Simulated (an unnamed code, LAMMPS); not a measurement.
# Glassy 57SiO2-36ZnO-7P2O5 (mol %) (128 atoms): from LDA to hybrid functionals

Wanted: a ladder of functionals for glassy 57SiO2-36ZnO-7P2O5 (mol %) (128 atoms) at one geometry.

Calculated with the unnamed code; Kohn-Sham DFT, PBE, PAW (set soft_2), plane waves.

This is a report of a sequence of runs, with most program output left out.

## (1) Set-up

The cell holds 128 atoms: 25 Si, 16 Zn, 6 P and 81 O. Its edges and angles: a = 12.158 Å, b = 12.158 Å, c = 12.158 Å, α = 90.0°, β = 90.0°, γ = 90.0°. 128 atoms (25 Si, 16 Zn, 6 P, 81 O) placed at random at 2.93 g/cm³, melted at 4000 K for 10 ps at fixed volume with the Morse and Coulomb pair potential with partial charges (Pedone, Malavasi, Menziani, Cormack and Segre, J. Phys. Chem. B 110, 11780 (2006)). Quenched from 4000 K to 300 K at 25 K/ps and fixed volume, held 10 ps at zero pressure.

Limits known from the start: The quench rate of 25 K/ps is orders of magnitude faster than experiment, which tends to freeze in extra defects. The starting topology of bonds comes from the classical model, and needn't be the one that DFT or experiment would give. The Brillouin zone is sampled at Γ only, in a cell whose shortest periodic width is 12 Å.

## (2) The classical run that made the cell

A classical potential makes the cell, at a small fraction of what the same run would cost in DFT.

This step: classical MD, Morse and Coulomb pair potential with partial charges (Pedone, Malavasi, Menziani, Cormack and Segre, J. Phys. Chem. B 110, 11780 (2006)) (LAMMPS 22 Jul 2025 - Update 4).

Input file in.lmp:

```
# melt-quench of Si25Zn16P6O81
units metal
atom_style charge
boundary p p p
region box block 0 12.2356 0 12.2356 0 12.2356
create_box 4 box
mass 1 28.0850   # Si
mass 2 65.3800   # Zn
mass 3 30.9738   # P
mass 4 15.9990   # O
create_atoms 1 random 25 755354 NULL overlap 1.5 maxtry 2000
create_atoms 2 random 16 755361 NULL overlap 1.5 maxtry 2000
create_atoms 3 random 6 755368 NULL overlap 1.5 maxtry 2000
create_atoms 4 random 81 755375 NULL overlap 1.5 maxtry 2000
pair_style hybrid/overlay pedone 5.5 coul/long 8.0
pair_coeff * * coul/long
pair_coeff 1 4 pedone 0.340554 2.006700 2.100000 1   # Si-O
pair_coeff 2 4 pedone 0.001221 3.150679 2.851850 1   # Zn-O
pair_coeff 3 4 pedone 0.831326 2.585833 1.800790 1   # P-O
pair_coeff 4 4 pedone 0.042395 1.379316 3.618701 22   # O-O
set type 1 charge 2.4
set type 2 charge 1.2
set type 3 charge 3
set type 4 charge -1.2
kspace_style pppm 1.0e-4
neigh_modify delay 0 every 1 check yes
thermo_style custom step time temp pe press density
thermo_modify norm yes
timestep 0.002
thermo 100
min_style cg
minimize 1e-4 1e-4 200 2000
reset_timestep 0
velocity all create 4000 755355 mom yes dist gaussian
# [... 11 lines left out ...]
fix md all nvt temp 4000 300 0.2
run 74000 post no
unfix md
thermo 1666
fix md all npt temp 300 300 0.2 iso 0 0 2
run 5000 post no
unfix md
write_dump all custom glass.dump id type xs ys zs modify sort id
```

Started as:

```bash
$ lmp -in in.lmp -log none -nocite
```

## (3) Plane-wave single point

The first run fixes the reference, at a cutoff of 420 eV.

Input file input.yaml:

```yaml
crystal:
  lattice:
    - [12.1583, 0.0, 0.0]
    - [0.0, 12.1583, 0.0]
    - [0.0, 0.0, 12.1583]
  atoms:
    - { symbol: Si, position: [0.05321, 0.30556, 0.57047] }
    - { symbol: Si, position: [0.8131, 0.34019, 0.6571] }
    - { symbol: Si, position: [0.32725, 0.38502, 0.82801] }
    - { symbol: Si, position: [0.55172, 0.60796, 0.45252] }
    - { symbol: Si, position: [0.8147, 0.18978, 0.27447] }
    - { symbol: Si, position: [0.98756, 0.07517, 0.67566] }
    - { symbol: Si, position: [0.1777, 0.50652, 0.25222] }
    - { symbol: Si, position: [0.53021, 0.98367, 0.20962] }
    - { symbol: Si, position: [0.65577, 0.92721, 0.78278] }
    - { symbol: Si, position: [0.47763, 0.74134, 0.84975] }
    - { symbol: Si, position: [0.9594, 0.76321, 0.50462] }
    - { symbol: Si, position: [0.90254, 0.21665, 0.85572] }
    - { symbol: Si, position: [0.45227, 0.38387, 0.38247] }
    - { symbol: Si, position: [0.2783, 0.86454, 0.94619] }
    - { symbol: Si, position: [0.09755, 0.36425, 0.94277] }
    - { symbol: Si, position: [0.04934, 0.29693, 0.31052] }
    - { symbol: Si, position: [0.40913, 0.5797, 0.66066] }
    - { symbol: Si, position: [0.75196, 0.26987, 0.04373] }
    - { symbol: Si, position: [0.05401, 0.79692, 0.91392] }
    - { symbol: Si, position: [0.54729, 0.63458, 0.08143] }
    - { symbol: Si, position: [0.38753, 0.14867, 0.74359] }
    - { symbol: Si, position: [0.44337, 0.766, 0.29399] }
    - { symbol: Si, position: [0.35312, 0.04239, 0.49306] }
    - { symbol: Si, position: [0.85641, 0.77997, 0.74572] }
    - { symbol: Si, position: [0.65471, 0.24536, 0.47352] }
    - { symbol: Zn, position: [0.09922, 0.92753, 0.49979] }
    - { symbol: Zn, position: [0.79726, 0.53877, 0.1249] }
    - { symbol: Zn, position: [0.57564, 0.41917, 0.95486] }
    - { symbol: Zn, position: [0.76656, 0.93053, 0.28631] }
    - { symbol: Zn, position: [0.84445, 0.00483, 0.46275] }
    - { symbol: Zn, position: [0.74443, 0.79878, 0.13969] }
    - { symbol: Zn, position: [0.23283, 0.70563, 0.45343] }
    [... 90 atom lines left out ...]
    - { symbol: O, position: [0.1445, 0.27459, 0.02626] }
    - { symbol: O, position: [0.9362, 0.62352, 0.09861] }
    - { symbol: O, position: [0.30914, 0.62517, 0.57678] }
    - { symbol: O, position: [0.3398, 0.09325, 0.37467] }
    - { symbol: O, position: [0.36109, 0.14558, 0.58606] }
    - { symbol: O, position: [0.27835, 0.46591, 0.18859] }
kpoints:
  mp_grid: { grid: [1, 1, 1] }
hamiltonian:
  xc: pbe
scf:
  occupations: { method: gaussian, width: 0.05 }
output:
  forces: true
  stress: true
  populations: true
  dos:
    method: { smearing: { sigma: 0.08 } }
    de: 0.1
    projected: { site_lists: { O: [O], P: [P], Si: [Si], Zn: [Zn] } }
  eigenvalues: true
  write_density: true
  write_potential: true
  volumetric_format: npy
```

Started as:

```bash
$ dft run input.yaml --threads 4 --pin off --max-ram 8192MiB --backend cpu --events-out ev --progress --plain --runs-dir out
```

It took 53 s on 4 threads of Arm Neoverse V2, shared host; peak memory 2.8 GiB.

The program notes that the exchange-correlation potential is rough where the density is thin.

Read from the output:

```
free energy                                      : -119573.9799 eV
free energy per atom                             : -934.1717 eV/atom
SCF cycles                                       : 11
pressure                                         : 4.626 GPa
r.m.s. force component                           : 1.407 eV/Å
longest force                                    : 5.475 eV/Å
Fermi energy                                     : 4.987 eV
gap (highest filled to lowest empty level) : 1.056 eV
spilling of the projection                       : 0.01252
```

The r.m.s. force component of 1.4 eV/Å and the pressure of 4.6 GPa set the scale for the differences below.

## (4) Functional HSE06

HSE06 mixes in a quarter of exact exchange at short range, which counters self-interaction, at a higher cost.

This step: Kohn-Sham DFT, HSE06, PAW (set soft_2), plane waves (unnamed code).

input.yaml: that of step 3 with these lines changed.

```diff
@@ -10,3 +10,3 @@
 hamiltonian:
-  xc: pbe
+  xc: hse06
 scf:
@@ -22,4 +22 @@
   eigenvalues: true
-  write_density: true
-  write_potential: true
-  volumetric_format: npy
```

It took 14 min on 4 threads; peak memory 6 GiB.

The program notes that the band table was not solved further than the SCF left it, it cut back its work space to fit the memory limit, the exchange threshold is loose for the stress and the SCF threshold is loose for the stress. Further notices: product built on unsolved table.

Forces differ from the reference by 212 meV/Å r.m.s., 15 % of their size; the pressure by -4.6 GPa and the gap by +1.7 eV. It took 14 min and 21 cycles; the reference's time can't be set against it, since the two runs asked for unlike analyses.

Read from the output:

* free energy: -119582.6822 eV
* free energy per atom: -934.2397 eV/atom
* SCF cycles: 21
* pressure: 0.04742 GPa
* r.m.s. force component: 1.354 eV/Å
* longest force: 5.821 eV/Å
* Fermi energy: 4.631 eV
* gap (highest filled to lowest empty level): 2.726 eV
* spilling of the projection: 0.01252

Length of the force by element and coordination:

```
element  coordination  atoms  mean length of the force (eV/Å)  spread  least   most
      O           all     81                             1.83    1.04  0.140   4.70
      O             1      1                            0.565       0  0.565  0.565
      O             2     53                             1.74    1.08  0.140   4.70
      O             3     26                             2.08   0.913  0.650   4.53
      O             4      1                            0.923       0  0.923  0.923
      P           all      6                             3.34    1.77  0.924   5.82
     Si           all     25                             2.93   0.799   1.41   4.60
     Zn           all     16                             1.25   0.530  0.536   2.12
     Zn             4     15                             1.28   0.538  0.536   2.12
     Zn             5      1                            0.866       0  0.866  0.866
```

Löwdin charges by element and coordination (they lack the spilled electrons, 0.079 e an atom on average):

```
element  coordination  atoms  mean charge (e)  spread   least    most
      O           all     81           -0.915   0.099   -1.07  -0.774
      O             1      1           -0.957       0  -0.957  -0.957
      O             2     53           -0.874  0.0857   -1.06  -0.774
      O             3     26           -0.994   0.073   -1.07  -0.839
      O             4      1            -1.02       0   -1.02   -1.02
      P           all      6             2.31  0.0185    2.29    2.35
     Si           all     25             1.82   0.047    1.72    1.90
     Zn           all     16             1.55  0.0105    1.53    1.56
     Zn             4     15             1.55  0.0096    1.53    1.56
     Zn             5      1             1.53       0    1.53    1.53
```

States in the cell by windows of 1 eV, zero at the Fermi level; the larger projections on atomic orbitals stand beside the total:

```
from (eV)  to (eV)  total   O p  Zn d
      -18      -15    0.0   0.0   0.0
      -15      -14    6.0   3.8   0.0
      -14      -13    9.9   6.5   0.1
      -13      -12   12.8   8.6   0.3
      -12      -11   19.9  13.2   1.6
      -11      -10   48.7  21.5  20.8
      -10       -9  109.2  31.8  69.1
       -9       -8   61.8  21.3  35.2
       -8       -7   69.2  43.9  16.7
       -7       -6   78.9  64.6   6.1
       -6       -5   81.0  70.9   4.4
       -5       -4   78.3  71.6   2.9
       -4       -3   48.9  45.6   1.3
       -3       -2   17.3  16.3   0.4
       -2       -1    4.0   3.8   0.0
       -1        1    0.0   0.0   0.0
        1        2    3.9   0.4   0.0
        2        3    4.2   0.5   0.0
        3        4   10.8   1.3   0.0
        4        5   12.3   1.1   0.0
```

The curve was stored every 0.10 eV, coarse against its broadening of 0.08 eV, so these counts are rough.

Between -26 and -18 eV lie 154 more states.

The levels nearest the highest filled one (over half full), pooled over k-points and spins:

```
level less the highest filled one (eV)  occupation
                                 -1.36           2
                                 -1.32           2
                                 -1.22           2
                                 -1.13           2
                                -0.247           2
                                     0           2
                                  2.73           0
                                  3.31           0
                                  4.17           0
                                  4.25           0
                                  4.51           0
                                  4.65           0
```

## (5) Functional r2SCAN (500 eV)

The meta-GGA r2SCAN uses the kinetic energy density as well as the density and its gradient. Besides, the cutoff goes from 420 to 500 eV.

This step: Kohn-Sham DFT, r2SCAN, PAW (set soft_2), plane waves (unnamed code).

input.yaml: that of step 4 with these lines changed.

```diff
@@ -10,3 +10,3 @@
 hamiltonian:
-  xc: hse06
+  xc: r2scan
 scf:
```

Wall time 1.8 min (4 threads); peak memory 5.2 GiB; 7 min of CPU time.

Forces differ from the reference by 144 meV/Å r.m.s., 10 % of their size; the pressure by -4.9 GPa and the gap by +0.48 eV. It took 1.8 min and 12 cycles; the reference's time can't be set against it, since the two runs asked for unlike analyses.

## (6) Functional LDA

LDA has no gradient correction and tends to overbind.

This step: Kohn-Sham DFT, LDA, PAW (set soft_2), plane waves (unnamed code).

input.yaml: that of step 5 with these lines changed.

```diff
@@ -10,3 +10,3 @@
 hamiltonian:
-  xc: r2scan
+  xc: lda
 scf:
```

Run time: 53 s. Hardware: 4 threads; peak memory 2.6 GiB; 3.5 min of CPU time.

Forces differ from the reference by 178 meV/Å r.m.s., 13 % of their size; the pressure by -7.4 GPa and the gap by -0.10 eV.

## (7) Functional PBEsol

PBEsol restores the gradient expansion of exchange for slowly varying densities and usually gives shorter bonds in solids than PBE.

This step: Kohn-Sham DFT, PBEsol, PAW (set soft_2), plane waves (unnamed code).

input.yaml: that of step 6 with these lines changed.

```diff
@@ -10,3 +10,3 @@
 hamiltonian:
-  xc: lda
+  xc: pbesol
 scf:
```

It took 52 s on 4 threads; peak memory 2.8 GiB.

Forces differ from the reference by 75 meV/Å r.m.s., 5.3 % of their size; the pressure by -3.2 GPa and the gap by -0.047 eV.

## (8) Another setting: scf.initial_density.chi_scale = 0.1 and scf.n_extra_bands = 16

Changed here: scf.initial_density.chi_scale = 0.1 and scf.n_extra_bands = 16.

This step: Kohn-Sham DFT, PBE, PAW (set soft_2), plane waves (unnamed code).

input.yaml, the sections that differ from step 7:

```yaml
hamiltonian:
  xc: pbe
scf:
  occupations: { method: gaussian, width: 0.05 }
  initial_density: { chi_scale: 0.1 }
  n_extra_bands: 16
output:
  forces: true
  stress: true
  populations: intrinsic
  dos:
    method: { smearing: { sigma: 0.08 } }
    de: 0.1
    projected: { site_lists: { O: [O], P: [P], Si: [Si], Zn: [Zn] } }
  eigenvalues: true
# crystal, kpoints: as in step 7
```

Elapsed: 58 s, on 4 threads; peak memory 2.6 GiB.

Forces differ from the reference by 0.013 meV/Å r.m.s., 9.0e-4 % of their size.

## (9) The ladder side by side

Differences are against the plane-wave reference (Kohn-Sham DFT, PBE, PAW (set soft_2), plane waves), whose r.m.s. force component is 1.41 eV/Å. Energies are set beside the reference only for runs with its functional, potentials and electron count. Times are for 4 threads of Arm Neoverse V2, shared host. The reference's time includes grids, which some other runs skip.

```
                                                           run  Δ force, r.m.s. (meV/Å)  share of r.m.s. force (%)  Δ energy (meV/atom)  Δ pressure (GPa)  Δ gap (eV)  cycles     time  host memory (GiB)
                                                     reference                        -                          -                    -                 -           -      11     53 s                2.8
                                              functional HSE06                      212                       15.0                    -             -4.58        1.67      21   14 min                6.0
                                    functional r2SCAN (500 eV)                      144                       10.2                    -             -4.88       0.483      12  1.8 min                5.2
                                                functional LDA                      178                       12.6                    -             -7.42      -0.102      12     53 s                2.6
                                             functional PBEsol                     75.2                       5.34                    -             -3.18     -0.0471      12     52 s                2.8
scf.initial_density.chi_scale = 0.1 and scf.n_extra_bands = 16                    0.013                     9.0e-4                    0                 0     -1.0e-4      17     58 s                2.6
```

(Continued in part 2 of 2.)

[Logs are printed without paths, hosts, clocks, repeated set-up lines and the standing remarks that a program may print on its own settings, such as how far it seeks lower states.]

[Hosts, paths, dates, database ids (printed as entryN), source tags and the programs' standing remarks are cut or masked in the printed files.]
